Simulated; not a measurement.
## MgF2 (P4_2/mnm): Na_Mg, q = 0

Aim: the structure, spin and electronic states of Na_Mg in MgF2 (P4_2/mnm) with charge 0. The model is a cell of 72 host atoms with 1 Mg taken out and 1 Na put in.

Method: plane-wave PAW DFT, PBEsol; relaxation and single points of a defect supercell.

## Step 1: Set-up

The cell holds 72 atoms: 23 Mg, 48 F and 1 Na. Cell: a = 9.279 Å, b = 9.279 Å, c = 9.191 Å, α = 90.0°, β = 90.0°, γ = 90.0°. It derives from MgF2 (space group P4_2/mnm). Nearest the centre at fractional (0.500, 0.500, 0.667): Na68 at 0.00 Å, F15 at 1.99 Å, F71 at 1.99 Å, F28 at 2.00 Å, F54 at 2.00 Å, F34 at 2.00 Å, F48 at 2.00 Å, Mg62 at 3.06 Å.

As a file:

```xyz
72
Lattice="9.2787 0.0000 0.0000 0.0000 9.2787 0.0000 0.0000 0.0000 9.1909" Properties=species:S:1:pos:R:3 pbc="T T T"
Mg    2.3197    2.3197    1.5318
Mg    0.0000    0.0000    0.0000
F     3.2315    3.2315    0.0000
F     3.7276    0.9118    1.5318
F     1.4079    1.4079    0.0000
F     0.9118    3.7276    1.5318
Mg    2.3197    2.3197    4.5955
Mg    0.0000    0.0000    3.0636
F     3.2315    3.2315    3.0636
F     3.7276    0.9118    4.5955
F     1.4079    1.4079    3.0636
F     0.9118    3.7276    4.5955
Mg    2.3197    2.3197    7.6591
Mg    0.0000    0.0000    6.1273
F     3.2315    3.2315    6.1273
F     3.7276    0.9118    7.6591
F     1.4079    1.4079    6.1273
F     0.9118    3.7276    7.6591
Mg    2.3197    6.9591    1.5318
Mg    0.0000    4.6394    0.0000
F     3.2315    7.8709    0.0000
F     3.7276    5.5512    1.5318
F     1.4079    6.0472    0.0000
F     0.9118    8.3669    1.5318
Mg    2.3197    6.9591    4.5955
Mg    0.0000    4.6394    3.0636
F     3.2315    7.8709    3.0636
F     3.7276    5.5512    4.5955
F     1.4079    6.0472    3.0636
F     0.9118    8.3669    4.5955
Mg    2.3197    6.9591    7.6591
Mg    0.0000    4.6394    6.1273
F     3.2315    7.8709    6.1273
F     3.7276    5.5512    7.6591
F     1.4079    6.0472    6.1273
F     0.9118    8.3669    7.6591
Mg    6.9591    2.3197    1.5318
Mg    4.6394    0.0000    0.0000
F     7.8709    3.2315    0.0000
F     8.3669    0.9118    1.5318
F     6.0472    1.4079    0.0000
F     5.5512    3.7276    1.5318
Mg    6.9591    2.3197    4.5955
Mg    4.6394    0.0000    3.0636
F     7.8709    3.2315    3.0636
F     8.3669    0.9118    4.5955
F     6.0472    1.4079    3.0636
F     5.5512    3.7276    4.5955
Mg    6.9591    2.3197    7.6591
Mg    4.6394    0.0000    6.1273
F     7.8709    3.2315    6.1273
F     8.3669    0.9118    7.6591
F     6.0472    1.4079    6.1273
F     5.5512    3.7276    7.6591
Mg    6.9591    6.9591    1.5318
Mg    4.6394    4.6394    0.0000
F     7.8709    7.8709    0.0000
F     8.3669    5.5512    1.5318
F     6.0472    6.0472    0.0000
F     5.5512    8.3669    1.5318
Mg    6.9591    6.9591    4.5955
Mg    4.6394    4.6394    3.0636
F     7.8709    7.8709    3.0636
F     8.3669    5.5512    4.5955
F     6.0472    6.0472    3.0636
F     5.5512    8.3669    4.5955
Mg    6.9591    6.9591    7.6591
Na    4.6394    4.6394    6.1273
F     7.8709    7.8709    6.1273
F     8.3669    5.5512    7.6591
F     6.0472    6.0472    6.1273
F     5.5512    8.3669    7.6591
```

The host's dielectric constants go in as inputs: (2.03, 2.03, 2.06) for the electrons alone, (5.73, 5.73, 4.84) with the ions, from a response run on this crystal (DFPT, PBEsol) at that run's own cell.

The cell's shortest repeat is 9.2 Å.

The total moment is held at 1 μB.

## Step 2: Geometry, PBEsol

Each atom starts 0.05 Å or so off its site in a random direction: a symmetric start keeps its symmetry, and would miss off-centre moves and Jahn–Teller distortions. Forces are taken at one point at (¼, ¼, ¼). The electron count is odd, so at least one spin is unpaired; this run locks the moment at 1 μB.

Input file q0_M1.relax/input.yaml:

```yaml
crystal:
  lattice:
    - [4.63936861, 0.0, 0.0]
    - [0.0, 4.63936861, 0.0]
    - [0.0, 0.0, 3.06364118]
  atoms:
    - { symbol: Mg, position: [0.5, 0.5, 0.5] }
    - { symbol: Mg, position: [0.0, 0.0, 0.0] }
    - { symbol: F, position: [0.69653738, 0.69653738, 0.0] }
    - { symbol: F, position: [0.80346262, 0.19653738, 0.5] }
    - { symbol: F, position: [0.30346262, 0.30346262, 0.0] }
    - { symbol: F, position: [0.19653738, 0.80346262, 0.5] }
  supercell: [2, 2, 3]
  defects: [{ substitution: { at: 67, symbol: Na } }]
basis:
  ecutwfc: 420
  xc_grid: 2
hamiltonian:
  xc: pbesol
  pseudopotentials: { kind: paw, paw: { folder: soft_1 }, xc_functional: pbe }
kpoints:
  mp_grid: { grid: [1, 1, 1], shift: [0.25, 0.25, 0.25] }
magnetization:
  spin_polarized: true
  initial_magnetization: 1
  spin_locking: { lock_magnetization: hard }
scf:
  occupations: { method: fixed }
  max_iter: 100
output:
  forces: true
  charged_corrections: { epsilon: [2.03, 2.03, 2.06], static_epsilon: [5.73, 5.73, 4.84] }
relax:
  f_tol: 0.02
  max_steps: 80
  random_displacement: { amplitude: 0.05, seed: 2031 }
checkpoint:
  write: "../q0_M1.relax.run"
  compress: false
  write_wavefunctions: true
  write_every: 100000
```

On the command line:

```bash
$ dft run input.yaml --threads 4 --pin off --max-ram 15073MiB --backend cpu --events-out ev --progress --plain --runs-dir out
```

Numbers of over 12 decimals in the logs are rounded to 6 here.

The log of the run:

```text
[... repeated set-up lines and file paths are left out, and long positions are rounded to six places ...]
Engine: dft, aarch64-unknown-linux-gnu
Pseudopotentials: kind: paw
Pseudopotential: Mg, paw, valence charge 10, recommended cutoff 420 eV (normal), soft_1/Mg.paw
Pseudopotential: F, paw, valence charge 7, recommended cutoff 420 eV (normal), soft_1/F.paw
Pseudopotential: Na, paw, valence charge 9, recommended cutoff 420 eV (normal), soft_1/Na.paw
Functional definition: PBEsol
  exchange = pbesol_x
  correlation = pbesol_c
Crystal: 72 atoms, lattice volume = 791.292 Å³
Basis set: ecut = 420 eV, 15483 PW (Γ), exchange–correlation on 128×128×128 points (8 copies of the dense FFT grid, shifted against one another)
Bands: 360, of which v1, the nominal top of the filled ones, is band 288 counted from 1 (287 counted from 0)
Symmetry: 1 space group operations
k-points: 1
Non-local potential: Mg, projectors of the file, l = 0: 3, l = 1: 2, l = 2: 1
Non-local potential: F, projectors of the file, l = 0: 2, l = 1: 2, l = 2: 1
Non-local potential: Na, projectors of the file, l = 0: 3, l = 1: 2, l = 2: 1
PAW form: soft (Blöchl's): semilocal exchange-correlation on the pseudo side does not see the compensation charge
PAW frozen core: Mg, regenerated for the run's functional, and the local potential with it (the file was generated under x = pbe(κ = 0.804, μ = 0.219515), c = pbe(β = 0.066725))
PAW frozen core: F, regenerated for the run's functional, and the local potential with it (the file was generated under x = pbe(κ = 0.804, μ = 0.219515), c = pbe(β = 0.066725))
PAW frozen core: Na, regenerated for the run's functional, and the local potential with it (the file was generated under x = pbe(κ = 0.804, μ = 0.219515), c = pbe(β = 0.066725))
PAW one-centre angular grid: Mg, 110 points (default); XC on 64 Gauss nodes
PAW one-centre angular grid: F, 110 points (default); XC on 64 Gauss nodes
PAW one-centre angular grid: Na, 110 points (default); XC on 64 Gauss nodes
Initial density: superposition of atomic densities (chi_scale 0.1, normalization cell, long waves kept (reshape's long-wave potential 0.07 eV rms))
Starting moments: Σ|m| = 1 μB on 72 of 72 sites
Initial wavefunctions: pseudopotential atomic-orbital guess
Functional: x = pbesol(κ = 0.804, μ = 0.123457), c = pbesol(β = 0.046)
SCF iter   1: F=—  HF=-84014.251023 eV  |F-HF|=—  |Δ(HF+E_count)|=         —  Δρ=6.06e-2 (↑5.78e-2 ↓6.06e-2)  dr2=7.56e1  dr2_m=7.68e-2  M=1.000 μB ∫|m|=1.039 μB  β_m=0.30  ethr=3.10e-3  ⟨swp⟩=5.0  Hψ=2416  notcnv=0  defer=138
preconditioner: auto → Resta (q_TF=auto, 2.587 Å⁻¹)  ε∞=3.0  [insulator: Δε(μ)=0.186 eV  Ē_g=18.294 eV  n_scr=250 (ndim 8)  ℏωp=25.8 eV  f_vac=0.004  ε∞_Penn≈3.0]
spin=Collinear: Resta preconditioning applied to the charge; magnetization (m = ρ↑ − ρ↓) channel mixes plain (no charge-response kernel on spin).
SCF iter   2: F=—  HF=-83996.365977 eV  |F-HF|=—  |Δ(HF+E_count)|=    1.79e1  Δρ=3.62e-2 (↑3.36e-2 ↓3.62e-2)  dr2=2.99e1  dr2_m=1.52e-1  M=1.000 μB ∫|m|=1.059 μB  β_m=0.49  ethr=3.10e-3  ⟨swp⟩=2.0  Hψ=1306  notcnv=0  defer=136
SCF iter   3: F=—  HF=-83988.162285 eV  |F-HF|=—  |Δ(HF+E_count)|=    8.20e0  Δρ=2.00e-2 (↑1.12e-2 ↓2.00e-2)  dr2=7.58e0  dr2_m=3.32e-1  M=1.000 μB ∫|m|=1.095 μB  β_m=0.55  ethr=3.10e-3  ⟨swp⟩=3.0  Hψ=1455  notcnv=0  defer=139
SCF iter   4: F=—  HF=-83987.506206 eV  |F-HF|=—  |Δ(HF+E_count)|=   6.56e-1  Δρ=1.44e-2 (↑6.91e-3 ↓1.44e-2)  dr2=2.73e0  dr2_m=1.75e-1  M=1.000 μB ∫|m|=1.106 μB  β_m=0.50  ethr=1.32e-3  ⟨swp⟩=2.0  Hψ=1165  notcnv=0  defer=137
SCF iter   5: F=—  HF=-83987.006657 eV  |F-HF|=—  |Δ(HF+E_count)|=   5.00e-1  Δρ=1.28e-2 (↑2.49e-3 ↓1.28e-2)  dr2=1.43e0  dr2_m=2.59e-1  M=1.000 μB ∫|m|=1.107 μB  β_m=0.50  ethr=4.75e-4  ⟨swp⟩=2.5  Hψ=1071  notcnv=0  defer=141
SCF iter   6: F=—  HF=-83986.976683 eV  |F-HF|=—  |Δ(HF+E_count)|=   3.00e-2  Δρ=1.08e-2 (↑2.15e-3 ↓1.08e-2)  dr2=1.10e0  dr2_m=1.83e-1  M=1.000 μB ∫|m|=1.104 μB  β_m=0.44  ethr=2.48e-4  ⟨swp⟩=2.0  Hψ=843  notcnv=0  defer=141
SCF iter   7: F=—  HF=-83986.907424 eV  |F-HF|=—  |Δ(HF+E_count)|=   6.93e-2  Δρ=7.52e-3 (↑1.18e-3 ↓7.52e-3)  dr2=5.00e-1  dr2_m=9.64e-2  M=1.000 μB ∫|m|=1.090 μB  β_m=0.42  ethr=1.92e-4  ⟨swp⟩=2.5  Hψ=610  notcnv=0  defer=141
SCF iter   8: F=—  HF=-83986.888879 eV  |F-HF|=—  |Δ(HF+E_count)|=   1.85e-2  Δρ=5.21e-3 (↑1.10e-3 ↓5.21e-3)  dr2=2.48e-1  dr2_m=4.62e-2  M=1.000 μB ∫|m|=1.083 μB  β_m=0.40  ethr=8.69e-5  ⟨swp⟩=2.0  Hψ=772  notcnv=0  defer=141
SCF iter   9: F=—  HF=-83986.892214 eV  |F-HF|=—  |Δ(HF+E_count)|=   3.33e-3  Δρ=5.01e-3 (↑7.51e-4 ↓5.01e-3)  dr2=2.20e-1  dr2_m=4.12e-2  M=1.000 μB ∫|m|=1.082 μB  β_m=0.30  ethr=4.31e-5  ⟨swp⟩=2.5  Hψ=744  notcnv=0  defer=141
SCF iter  10: F=—  HF=-83986.884103 eV  |F-HF|=—  |Δ(HF+E_count)|=   8.11e-3  Δρ=2.00e-3 (↑4.30e-4 ↓2.00e-3)  dr2=3.51e-2  dr2_m=7.06e-3  M=1.000 μB ∫|m|=1.079 μB  β_m=0.38  ethr=3.83e-5  ⟨swp⟩=2.0  Hψ=586  notcnv=0  defer=141
SCF iter  11: F=—  HF=-83986.884483 eV  |F-HF|=—  |Δ(HF+E_count)|=   3.79e-4  Δρ=1.62e-3 (↑2.70e-4 ↓1.62e-3)  dr2=2.19e-2  dr2_m=4.24e-3  M=1.000 μB ∫|m|=1.078 μB  β_m=0.30  ethr=6.10e-6  ⟨swp⟩=2.5  Hψ=889  notcnv=0  defer=141
SCF iter  12: F=—  HF=-83986.883728 eV  |F-HF|=—  |Δ(HF+E_count)|=   7.55e-4  Δρ=6.35e-4 (↑1.80e-4 ↓6.35e-4)  dr2=3.54e-3  dr2_m=7.28e-4  M=1.000 μB ∫|m|=1.078 μB  β_m=0.28  ethr=3.82e-6  ⟨swp⟩=2.0  Hψ=591  notcnv=0  defer=141
SCF iter  13: F=—  HF=-83986.885643 eV  |F-HF|=—  |Δ(HF+E_count)|=   1.92e-3  Δρ=2.22e-4 (↑1.37e-4 ↓2.22e-4)  dr2=5.87e-4  dr2_m=6.56e-5  M=1.000 μB ∫|m|=1.078 μB  β_m=0.32  ethr=6.15e-7  ⟨swp⟩=1.0  Hψ=720  notcnv=0  defer=136
SCF iter  14: F=—  HF=-83986.885790 eV  |F-HF|=—  |Δ(HF+E_count)|=   1.46e-4  Δρ=3.98e-4 (↑7.67e-5 ↓3.98e-4)  dr2=1.35e-3  dr2_m=2.89e-4  M=1.000 μB ∫|m|=1.078 μB  β_m=0.27  ethr=1.02e-7  ⟨swp⟩=2.0  Hψ=887  notcnv=0  defer=138  recentre
SCF iter  15: F=—  HF=-83986.885773 eV  |F-HF|=—  |Δ(HF+E_count)|=   1.72e-5  Δρ=1.41e-4 (↑5.87e-5 ↓1.41e-4)  dr2=2.02e-4  dr2_m=2.74e-5  M=1.000 μB ∫|m|=1.078 μB  β_m=0.32  ethr=1.02e-7  ⟨swp⟩=2.5  Hψ=884  notcnv=0  defer=138
SCF iter  16: F=—  HF=-83986.885813 eV  |F-HF|=—  |Δ(HF+E_count)|=   4.01e-5  Δρ=7.05e-5 (↑1.82e-5 ↓7.05e-5)  dr2=4.11e-5  dr2_m=8.57e-6  M=1.000 μB ∫|m|=1.078 μB  β_m=0.42  ethr=3.51e-8  ⟨swp⟩=2.0  Hψ=695  notcnv=0  defer=141
SCF iter  17: F=—  HF=-83986.885822 eV  |F-HF|=—  |Δ(HF+E_count)|=   9.64e-6  Δρ=1.10e-4 (↑1.35e-5 ↓1.10e-4)  dr2=1.06e-4  dr2_m=1.92e-5  M=1.000 μB ∫|m|=1.078 μB  β_m=0.29  ethr=7.14e-9  ⟨swp⟩=2.0  Hψ=883  notcnv=0  defer=141  recentre
SCF iter  18: F=—  HF=-83986.885818 eV  |F-HF|=—  |Δ(HF+E_count)|=   3.80e-6  Δρ=1.52e-5 (↑5.31e-6 ↓1.52e-5)  dr2=2.21e-6  dr2_m=4.44e-7  M=1.000 μB ∫|m|=1.078 μB  β_m=0.31  ethr=1.74e-9  ⟨swp⟩=2.0  Hψ=1707  notcnv=0
SCF iter  19: F=—  HF=-83986.885819 eV  |F-HF|=—  |Δ(HF+E_count)|=   3.56e-7  Δρ=6.49e-6 (↑2.75e-6 ↓6.49e-6)  dr2=4.42e-7  dr2_m=7.49e-8  M=1.000 μB ∫|m|=1.078 μB  β_m=0.33  ethr=3.85e-10  ⟨swp⟩=2.0  Hψ=1303  notcnv=0
SCF iter  20: F=-83986.885819 eV  HF=-83986.885819 eV  |F-HF|=1.21e-7  |Δ(HF+E_count)|=   2.35e-8  Δρ=4.99e-6 (↑2.09e-6 ↓4.99e-6)  dr2=2.62e-7  dr2_m=3.81e-8  M=1.000 μB ∫|m|=1.078 μB  ethr=7.68e-11  ⟨swp⟩=2.0  Hψ=1255  notcnv=0
SCF 1 converged in 20 iterations: F = -83986.885819 eV  dr2 = 2.62e-7
  greatest PAW one-centre occupation: 1.000 electrons in one spin orbital (limit 2), on the Na atom at site 67 (counted from 0), in its partial waves of l = 1
relax step   1: F+E_penalty+E_count = -83986.88581868 eV  Δ(F+E_penalty+E_count) = +0.000e0 eV  max|allowed force component| = 1.862e0 eV/Å  Δτ_max = 0.0000 Å  (20 SCF iters, dr2 threshold 1.00e-5 eV, accepted)
[... the SCF cycles and remarks between the steps are left out from here to the last step ...]
relax step   2: F+E_penalty+E_count = -83987.62780159 eV  Δ(F+E_penalty+E_count) = -7.420e-1 eV  max|allowed force component| = 1.222e0 eV/Å  Δτ_max = 0.0644 Å  (12 SCF iters, dr2 threshold 1.00e-4 eV, accepted)
relax step   3: F+E_penalty+E_count = -83988.39941840 eV  Δ(F+E_penalty+E_count) = -7.716e-1 eV  max|allowed force component| = 9.433e-2 eV/Å  Δτ_max = 0.1541 Å  (16 SCF iters, dr2 threshold 9.34e-5 eV, accepted)
relax step   4: F+E_penalty+E_count = -83988.40926326 eV  Δ(F+E_penalty+E_count) = -9.845e-3 eV  max|allowed force component| = 1.221e-2 eV/Å  Δτ_max = 0.0262 Å  (15 SCF iters, dr2 threshold 5.56e-7 eV, accepted)
iter 1 solved again at ethr=2.08e-12 eV; its pass at ethr=3.10e-3 eV (dr2=1.20e-8 eV) is discarded
SCF iter   1: F=—  HF=-83988.409263 eV  |F-HF|=—  |Δ(HF+E_count)|=         —  Δρ=9.34e-7 (↑6.73e-7 ↓9.34e-7)  dr2=1.16e-8  dr2_m=8.19e-10  M=1.000 μB ∫|m|=1.082 μB  β_m=0.30  ethr=2.08e-12  ⟨swp⟩=2.0  Hψ=2078  notcnv=0  defer=136
iter 2 did not close the SCF: its close was put off for a magnetic moment that had not settled (scf_convergence_deferred on its scf_iter line)
SCF iter   2: F=-83988.409263 eV  HF=-83988.409263 eV  |F-HF|=4.34e-9  |Δ(HF+E_count)|=   1.95e-9  Δρ=1.03e-6 (↑5.01e-7 ↓1.03e-6)  dr2=1.33e-8  dr2_m=1.35e-9  M=1.000 μB ∫|m|=1.082 μB  β_m=0.35  ethr=2.02e-12  ⟨swp⟩=2.0  Hψ=1280  notcnv=0
iter 3 did not close the SCF: its close was put off for a magnetic moment that had not settled (scf_convergence_deferred on its scf_iter line)
SCF iter   3: F=-83988.409263 eV  HF=-83988.409263 eV  |F-HF|=2.76e-8  |Δ(HF+E_count)|=   2.43e-9  Δρ=1.93e-6 (↑3.79e-7 ↓1.93e-6)  dr2=3.66e-8  dr2_m=5.92e-9  M=1.000 μB ∫|m|=1.082 μB  β_m=0.27  ethr=2.02e-12  ⟨swp⟩=1.0  Hψ=1617  notcnv=0  recentre
iter 4 did not close the SCF: its close was put off for a magnetic moment that had not settled (scf_convergence_deferred on its scf_iter line)
SCF iter   4: F=-83988.409263 eV  HF=-83988.409263 eV  |F-HF|=2.49e-9  |Δ(HF+E_count)|=  5.24e-10  Δρ=6.07e-7 (↑1.11e-7 ↓6.07e-7)  dr2=3.62e-9  dr2_m=5.83e-10  M=1.000 μB ∫|m|=1.082 μB  β_m=0.22  ethr=2.02e-12  ⟨swp⟩=1.0  Hψ=1617  notcnv=0
SCF iter   5: F=-83988.409263 eV  HF=-83988.409263 eV  |F-HF|=1.46e-11  |Δ(HF+E_count)|=  1.02e-10  Δρ=1.56e-7 (↑9.89e-8 ↓1.56e-7)  dr2=3.76e-10  dr2_m=2.24e-11  M=1.000 μB ∫|m|=1.082 μB  ethr=1.00e-12  ⟨swp⟩=1.0  Hψ=1312  notcnv=0
SCF 5 converged in 5 iterations: F = -83988.409263 eV  dr2 = 3.76e-10
relax step   5: F+E_penalty+E_count = -83988.40926326 eV  Δ(F+E_penalty+E_count) = -3.260e-9 eV  max|allowed force component| = 1.220e-2 eV/Å  Δτ_max = 0.0000 Å  (5 SCF iters, accepted)
NSCF: frozen V_eff on 1 k-points
the band table was solved once a step of the walk had ended and its energy, with any forces and stress, was formed, with the checks that follow a solve (2947 applications of the Hamiltonian). They found nothing against the state; [...]
SCF converged after 5 iterations
Magnetization: 1.0000 μB (288.0000 up, 287.0000 down)
Absolute magnetization: 1.0834 μB (∫|ρ↑−ρ↓|, with the PAW one-centre terms)
Spin contamination: 0.0004 ħ² per cell (⟨S²⟩ above its minimum at these occupations)
Per-site moments (μB) at R_I (Å): [(-0.00015768, 0.820300), (-7.06221146663999e-5, 0.818109), (0.025320, 0.821953), [... 69 left out ...]
Free energy (F): -83988.409263 eV
Harris-Foulkes:  -83988.409263 eV  (|F-HF|=1.46e-11)
Internal energy: -83988.409263 eV  (E = F + TS)
E sigma→0 (E₀):  -83988.409263 eV
Fermi energy:    1.973812 (↑ 1.973812, ↓ 1.959789) eV
--- Per-component energies (eV) ---
  E_band       = -9770.418607
  E_kinetic    = 11289.749746
  E_local      = -66201.220726  (includes V_loc(G=0)·N_el)
  E_nonlocal   = 8973.692784
  E_hartree    = 23152.361508
  E_xc         = -4316.755297
  E_vxc        = -5575.600938  (∫ρ·V_xc dr)
  E_paw        = -16465.493806  (= ΣΔE_a)
  E_vpaw       = -4561.791590  (= ΣTr[D̂ρ^β])
  E_aug_tail   = 0.029594  (compensation charges beyond the density's cutoff)
  E_ewald      = -40424.218842
  E_core_change = 3.445775  (= ΣΔE_core)
  E_smearing   = -0.000000  (= −TS)
  E_closure    = 0.000000  (closes the sum)
  Σ components = -83988.409263   (vs F -83988.409263, Δ=0.00e0)
--- Forces (eV/Å), atoms counted from 1 ---
  atom   1  Mg     0.00221130    -0.00087145     0.00254985
  atom   2  Mg     0.00028387     0.00137521    -0.00295773
  [... 12 atoms left out ...]
  atom  15  F     -0.00717902    -0.00444928    -0.00287637
  [... 12 atoms left out ...]
  atom  28  F      0.00479694     0.00102859    -0.00297451
  [... 5 atoms left out ...]
  atom  34  F     -0.00086423    -0.00716000     0.00284394
  atom  35  F      0.00299848     0.00091321     0.00043631
  [... 12 atoms left out ...]
  atom  48  F      0.00026241     0.00579539    -0.00487641
  [... 5 atoms left out ...]
  atom  54  F     -0.00503151    -0.00261081     0.00316938
  [... 1 atom left out ...]
  atom  56  Mg     0.00461278     0.00545716     0.00688319
  [... 5 atoms left out ...]
  atom  62  Mg    -0.00485254    -0.00673251    -0.00726452
  [... 5 atoms left out ...]
  atom  68  Na     0.00325004    -0.00139765     0.00020191
  [... 2 atoms left out ...]
  atom  71  F      0.00821651     0.00554942    -0.00167294
  [... 1 atom left out ...]
  max |Σ_I F_I| component: 1.58e-5 eV/Å
--- Band table (eV) ---
  k-point 0 ↑: bands = ["-68.3927", "-68.3925", "-68.3608", "-68.3602", [... 352 left out ...] "17.7857", "17.8150", "17.8794", "17.9188"]
  k-point 0 ↓: bands = ["-68.3928", "-68.3926", "-68.3609", "-68.3603", [... 352 left out ...] "17.7926", "17.8186", "17.8840", "17.9236"]
--- Relaxed structure (5 steps of the walk, 5 accepted, 0 SCFs on fresh bases) ---
  F+E_penalty+E_count = -83988.40926326 eV   max|allowed force component| = 1.220e-2 eV/Å
  atoms:
    - { symbol: Mg, position: [0.249561, 0.249561, 0.166633] }
    - { symbol: Mg, position: [-0.000402, -0.000321, 0.000377] }
    [... 12 atoms left out ...]
    - { symbol: F, position: [0.338246, 0.338021, 0.666549] }
    [... 12 atoms left out ...]
    - { symbol: F, position: [0.394611, 0.604850, 0.480971] }
    [... 5 atoms left out ...]
    - { symbol: F, position: [0.394400, 0.604715, 0.852169] }
    - { symbol: F, position: [0.151009, 0.651886, 0.666548] }
    [... 12 atoms left out ...]
    - { symbol: F, position: [0.604882, 0.394797, 0.481118] }
    [... 5 atoms left out ...]
    - { symbol: F, position: [0.604670, 0.394630, 0.852010] }
    [... 1 atom left out ...]
    - { symbol: Mg, position: [0.499682, 0.499717, 0.000961] }
    [... 5 atoms left out ...]
    - { symbol: Mg, position: [0.499626, 0.499671, 0.332170] }
    [... 5 atoms left out ...]
    - { symbol: Na, position: [0.499413, 0.499807, 0.666565] }
    [... 2 atoms left out ...]
    - { symbol: F, position: [0.661029, 0.661205, 0.666625] }
    [... 1 atom left out ...]
```

It took 3.8 min on 4 threads of Arm Neoverse V1, shared host; peak memory 3.2 GiB; 15 min of CPU time.

Step by step:

```tsv
step	energy less that of the first step (eV)	largest force component (eV/Å)
1	0.0000	1.8622
2	-0.7420	1.2223
3	-1.5136	0.0943
4	-1.5234	0.0122
5	-1.5234	0.0122
```

The atoms that moved most (Å, from the sites as typed, ahead of the random displacement, the mean shift of all atoms taken out):

```tsv
atom	dx	dy	dz	length
F34	-0.065	0.063	0.174	0.196
F28	-0.063	0.064	-0.174	0.196
F54	0.063	-0.063	0.173	0.194
F48	0.065	-0.061	-0.172	0.194
F15	-0.090	-0.092	0.000	0.128
F71	0.090	0.091	0.001	0.128
F29	-0.044	0.030	-0.015	0.056
F39	0.044	-0.031	0.015	0.055
```

The largest force component ends at 0.0122 eV/Å, within the tolerance of 0.02 eV/Å. The energy fell by 1.52 eV, counted from the randomly displaced start.

Neighbours of Na68 at the end:

```tsv
atom	distance (Å)
F15	2.119
F71	2.119
F28	2.192
F34	2.192
F54	2.193
F48	2.194
Mg56	3.073
Mg62	3.073
```

(Part 1 of 2 ends here.)

[Logs are printed without paths, hosts, clocks, repeated set-up lines and the standing remarks that a program may print on its own settings, such as how far it seeks lower states.]

[Hosts, paths, dates, database ids (printed as entryN), source tags and the programs' standing remarks are cut or masked in the printed files.]

[A defect's name tells the site on which it was built; relaxed atoms can leave that site.]

[For some hosts the program warned that the k-mesh of the response run may be too coarse for force constants and the static dielectric constant; such warnings are not shown here.]
